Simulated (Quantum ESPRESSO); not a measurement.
# Commensurate spirals of MnPd

This program has no spiral boundary conditions, so spirals of MnPd are built in supercells. What do they cost, in energy and in time?

Method: LDA; plane waves with GBRV 1.5 LDA potentials, no spin-orbit coupling, flat spiral in a supercell, in Quantum ESPRESSO 7.5.

This is a report of a sequence of runs, with most program output left out.

### Step 1. Set-up

It takes space group P4/mmm (No. 123, tetragonal). The conventional cell has a = 2.877 Å, b = 2.877 Å, c = 3.585 Å, α = 90.00°, β = 90.00°, γ = 90.00°. Mn has 8 Pd at 2.71 Å and 4 Mn at 2.88 Å nearest. Nearest to Pd lie 8 Mn at 2.71 Å and 4 Pd at 2.88 Å. Farther neighbours are not listed.

The cell comes from the Crystallography Open Database.

### Step 2. Parallel moments, one cell

pw.in reads:

```
&CONTROL
  calculation = 'scf'
  prefix = 'pwscf'
  outdir = './tmp'
  pseudo_dir = './pseudo'
  disk_io = 'nowf'
/
&SYSTEM
  ibrav = 0
  celldm(1) = 8
  nat = 2
  ntyp = 2
  ecutwfc = 34
  ecutrho = 238
  nbnd = 46
  occupations = 'smearing'
  smearing = 'fd'
  degauss = 0.00367493
  noncolin = .true.
  starting_magnetization(1) = 0.2333
  angle1(1) = 90
  angle2(1) = 0
  starting_magnetization(2) = 0
/
&ELECTRONS
  conv_thr = 4d-09
  electron_maxstep = 150
  mixing_beta = 0.3
/
ATOMIC_SPECIES
Mn     54.9380 mn_lda_v1.5.uspp.F.UPF
Pd    106.4200 pd_lda_v1.4.uspp.F.UPF
CELL_PARAMETERS alat
   0.6795927575685    0.0000000000000    0.0000000000000
   0.0000000000000    0.6795927575685    0.0000000000000
   0.0000000000000    0.0000000000000    0.8468335195979
ATOMIC_POSITIONS crystal
Mn      0.0000000000    0.0000000000    0.0000000000
Pd      0.5000000000    0.5000000000    0.5000000000
K_POINTS automatic
6 6 12 0 0 0
```

The run is started by

```
> OMP_NUM_THREADS=1 mpirun -n 4 pw.x -nk 4 -in pw.in > pw.out
```

It took 34 s on 4 MPI ranks of Arm Neoverse V1, shared host; peak memory 0.37 GiB; 2.3 min of CPU time.

Spin moment in the atom's sphere by atom:

| atom | x (μB) | y (μB) | z (μB) | size |
| --- | --- | --- | --- | --- |
| Mn1 | 3.77 | 0.00 | 0.00 | 3.77 |
| Pd2 | 0.38 | 0.00 | 0.00 | 0.38 |

Read from the output:

```yaml
smearing_term_ts: 0.01061 eV
magnetization: 4.292, 0, 0 μB
absolute_magnetization: 4.335 μB
final_state: ferromagnetic
```

### Step 3. One turn in 2 cells along the input cell's c

Neighbouring cells are turned by 180° in the xy plane; the cell holds 4 atoms.

pw.in reads:

```
&CONTROL
  calculation = 'scf'
  prefix = 'pwscf'
  outdir = './tmp'
  pseudo_dir = './pseudo'
  disk_io = 'nowf'
/
&SYSTEM
  ibrav = 0
  celldm(1) = 8
  nat = 4
  ntyp = 4
  ecutwfc = 34
  ecutrho = 238
  nbnd = 82
  occupations = 'smearing'
  smearing = 'fd'
  degauss = 0.00367493
  noncolin = .true.
  starting_magnetization(1) = 0.2333
  angle1(1) = 90
  angle2(1) = 0
  starting_magnetization(2) = 0.2333
  angle1(2) = 90
  angle2(2) = 180
  starting_magnetization(3) = 0
  starting_magnetization(4) = 0
/
&ELECTRONS
  conv_thr = 8d-09
  electron_maxstep = 150
  mixing_beta = 0.3
/
ATOMIC_SPECIES
Mn1    54.9380 mn_lda_v1.5.uspp.F.UPF
Mn2    54.9380 mn_lda_v1.5.uspp.F.UPF
Pd1   106.4200 pd_lda_v1.4.uspp.F.UPF
Pd2   106.4200 pd_lda_v1.4.uspp.F.UPF
CELL_PARAMETERS alat
   0.6795927575685    0.0000000000000    0.0000000000000
   0.0000000000000    0.6795927575685    0.0000000000000
   0.0000000000000    0.0000000000000    1.6936670391958
ATOMIC_POSITIONS crystal
Mn1     0.0000000000    0.0000000000    0.0000000000
Mn2     0.0000000000    0.0000000000    0.5000000000
Pd1     0.5000000000    0.5000000000    0.2500000000
Pd2     0.5000000000    0.5000000000    0.7500000000
K_POINTS automatic
6 6 6 0 0 0
```

Wall time 2.8 min (4 MPI ranks); peak memory 0.72 GiB; 11 min of CPU time.

Spin moment in the atom's sphere by atom:

| atom | x (μB) | y (μB) | z (μB) | size |
| --- | --- | --- | --- | --- |
| Mn1 | 3.71 | 0.00 | 0.00 | 3.71 |
| Mn2 | -3.71 | 0.00 | 0.00 | 3.71 |
| Pd3 | 0.00 | 0.00 | 0.00 | 0.00 |
| Pd4 | 0.00 | 0.00 | 0.00 | 0.00 |

Read from the output:

```yaml
smearing_term_ts: 0.03511 eV
magnetization: 0, 0, 0 μB
absolute_magnetization: 7.947 μB
final_state: antiferromagnetic
```

### Step 4. One turn in 3 cells along the input cell's c

Neighbouring cells are turned by 120° in the xy plane; the cell holds 6 atoms.

pw.in reads:

```
&CONTROL
  calculation = 'scf'
  prefix = 'pwscf'
  outdir = './tmp'
  pseudo_dir = './pseudo'
  disk_io = 'nowf'
/
&SYSTEM
  ibrav = 0
  celldm(1) = 8
  nat = 6
  ntyp = 6
  ecutwfc = 34
  ecutrho = 238
  nbnd = 118
  occupations = 'smearing'
  smearing = 'fd'
  degauss = 0.00367493
  noncolin = .true.
  starting_magnetization(1) = 0.2333
  angle1(1) = 90
  angle2(1) = 0
  starting_magnetization(2) = 0.2333
  angle1(2) = 90
  angle2(2) = 120
  starting_magnetization(3) = 0.2333
  angle1(3) = 90
  angle2(3) = -120
  starting_magnetization(4) = 0
  starting_magnetization(5) = 0
  starting_magnetization(6) = 0
/
&ELECTRONS
  conv_thr = 1.2d-08
  electron_maxstep = 150
  mixing_beta = 0.3
/
ATOMIC_SPECIES
Mn1    54.9380 mn_lda_v1.5.uspp.F.UPF
Mn2    54.9380 mn_lda_v1.5.uspp.F.UPF
Mn3    54.9380 mn_lda_v1.5.uspp.F.UPF
Pd1   106.4200 pd_lda_v1.4.uspp.F.UPF
Pd2   106.4200 pd_lda_v1.4.uspp.F.UPF
Pd3   106.4200 pd_lda_v1.4.uspp.F.UPF
CELL_PARAMETERS alat
   0.6795927575685    0.0000000000000    0.0000000000000
   0.0000000000000    0.6795927575685    0.0000000000000
   0.0000000000000    0.0000000000000    2.5405005587938
ATOMIC_POSITIONS crystal
Mn1     0.0000000000    0.0000000000    0.0000000000
Mn2     0.0000000000    0.0000000000    0.3333333333
Mn3     0.0000000000    0.0000000000    0.6666666667
Pd1     0.5000000000    0.5000000000    0.1666666667
Pd2     0.5000000000    0.5000000000    0.5000000000
Pd3     0.5000000000    0.5000000000    0.8333333333
K_POINTS automatic
6 6 4 0 0 0
```

It took 9.7 min on 4 MPI ranks; peak memory 1.4 GiB; 39 min of CPU time.

Spin moment in the atom's sphere by atom:

| atom | x (μB) | y (μB) | z (μB) | size |
| --- | --- | --- | --- | --- |
| Mn1 | 3.73 | 0.00 | 0.00 | 3.73 |
| Mn2 | -1.87 | 3.23 | 0.00 | 3.73 |
| Mn3 | -1.87 | -3.23 | 0.00 | 3.73 |
| Pd4 | 0.09 | 0.16 | 0.00 | 0.18 |
| Pd5 | -0.18 | 0.00 | 0.00 | 0.18 |
| Pd6 | 0.09 | -0.16 | 0.00 | 0.18 |

Read from the output:

| Quantity | Value |
| --- | --- |
| smearing term TS | 0.04150 eV |
| magnetization | -0.001, -0.001, 0 μB |
| absolute magnetization | 12.39 μB |
| final state | non-collinear |

Valence density in the ac plane at fractional y = 0.000, with atoms of Mn within 0.2 Å of it. It is the smooth field of the valence electrons, not physical close to the nuclei.

Ten steps, logarithmic in the rise over the least value, from '0' (0 e/Å³) to '9' (16 e/Å³), each cell a mean:
```
99752100013689
54321000011245
00000000000000
00000111100000
00000011100000
11100000000111
76431000012356
99852100014699
99752100013689
55321000011245
00000000000000
00000111100000
00000011100000
11100000000111
76431000012356
99852100014699
99752100013689
54321000011245
00000000000000
00000111100000
00000011100000
11100000000111
76421000012356
99852100014699
```
Columns run along a (2.9 Å), rows up along c (10.8 Å). Atoms in or near the plane, at fractional coordinates: Mn at (0.00, 0.00), Mn at (0.00, 0.33), Mn at (0.00, 0.67).

### Step 5. One turn in 4 cells along the input cell's c

Neighbouring cells are turned by 90° in the xy plane; the cell holds 8 atoms.

pw.in reads:

```
&CONTROL
  calculation = 'scf'
  prefix = 'pwscf'
  outdir = './tmp'
  pseudo_dir = './pseudo'
  disk_io = 'nowf'
/
&SYSTEM
  ibrav = 0
  celldm(1) = 8
  nat = 8
  ntyp = 8
  ecutwfc = 34
  ecutrho = 238
  nbnd = 154
  occupations = 'smearing'
  smearing = 'fd'
  degauss = 0.00367493
  noncolin = .true.
  starting_magnetization(1) = 0.2333
  angle1(1) = 90
  angle2(1) = 0
  starting_magnetization(2) = 0.2333
  angle1(2) = 90
  angle2(2) = 90
  starting_magnetization(3) = 0.2333
  angle1(3) = 90
  angle2(3) = 180
  starting_magnetization(4) = 0.2333
  angle1(4) = 90
  angle2(4) = -90
  starting_magnetization(5) = 0
  starting_magnetization(6) = 0
  starting_magnetization(7) = 0
  starting_magnetization(8) = 0
/
&ELECTRONS
  conv_thr = 1.6d-08
  electron_maxstep = 150
  mixing_beta = 0.3
/
ATOMIC_SPECIES
Mn1    54.9380 mn_lda_v1.5.uspp.F.UPF
Mn2    54.9380 mn_lda_v1.5.uspp.F.UPF
Mn3    54.9380 mn_lda_v1.5.uspp.F.UPF
Mn4    54.9380 mn_lda_v1.5.uspp.F.UPF
Pd1   106.4200 pd_lda_v1.4.uspp.F.UPF
Pd2   106.4200 pd_lda_v1.4.uspp.F.UPF
Pd3   106.4200 pd_lda_v1.4.uspp.F.UPF
Pd4   106.4200 pd_lda_v1.4.uspp.F.UPF
CELL_PARAMETERS alat
   0.6795927575685    0.0000000000000    0.0000000000000
   0.0000000000000    0.6795927575685    0.0000000000000
   0.0000000000000    0.0000000000000    3.3873340783917
ATOMIC_POSITIONS crystal
Mn1     0.0000000000    0.0000000000    0.0000000000
Mn2     0.0000000000    0.0000000000    0.2500000000
Mn3     0.0000000000    0.0000000000    0.5000000000
Mn4     0.0000000000    0.0000000000    0.7500000000
Pd1     0.5000000000    0.5000000000    0.1250000000
Pd2     0.5000000000    0.5000000000    0.3750000000
Pd3     0.5000000000    0.5000000000    0.6250000000
Pd4     0.5000000000    0.5000000000    0.8750000000
K_POINTS automatic
6 6 3 0 0 0
```

Run time: 16 min. Hardware: 4 MPI ranks; peak memory 1.7 GiB; 65 min of CPU time.

Read from the output:

| Item | Value |
| --- | --- |
| smearing term TS | 0.05388 eV |
| magnetization | 0, 0, 0 μB |
| absolute magnetization | 16.78 μB |
| final state | non-collinear |
| largest moment | 3.733 μB |

### Step 6. The spirals together

Spirals:

| q along the reciprocal vector | energy less that at q = 0 (meV a seeded atom) | largest site moment (μB) | typed angles kept | CPU time (s) |
| --- | --- | --- | --- | --- |
| 0 | 0 | 3.775 | yes | 135.8 |
| 0.25 | 2.823 | 3.733 | yes | 3913 |
| 0.3333 | 8.645 | 3.73 | yes | 2337 |
| 0.5 | 23 | 3.71 | yes | 673.3 |

The energy less that at q = 0, self-consistent by path:

| path (Å⁻¹) | energy less that at q = 0, self-consistent (meV a seeded atom) |
| --- | --- |
| 0.000 | 0 |
| 0.438 | 2.82 |
| 0.584 | 8.64 |
| 0.876 | 23.0 |

### Step 7. Outcome

| Item | Value |
| --- | --- |
| lowest point | q = 0 along c*, 0 meV a seeded atom |
| highest point | q = 0.5, 23.0 meV a seeded atom |

No spiral that was tried lies under the parallel state. The moment changes by 1.7 % between the spirals. The cell of 4 repeats took 29 times the CPU time of the single cell, though its mesh is shorter in proportion. Here c and c* are vectors of the cell in the input, which need not be the conventional cell, and only this direction was probed. The mesh is coarse, so differences of some ten meV can be noise in a metal. The cutoff lies under the 40 Ry that these files are usually run at.

[Logs and program files are shortened in this print: banners, set-up blocks, solver, clock and traceback lines can be left out without a mark of their own.]

[Logs are printed without paths, hosts, clocks, repeated set-up lines and the standing remarks that a program may print on its own settings, such as how far it seeks lower states.]

[Hosts, paths, dates, database ids (printed as entryN), source tags and the programs' standing remarks are cut or masked in the printed files.]

[Where a cell is said to come from a database of computed structures, the database is the Materials Project.]
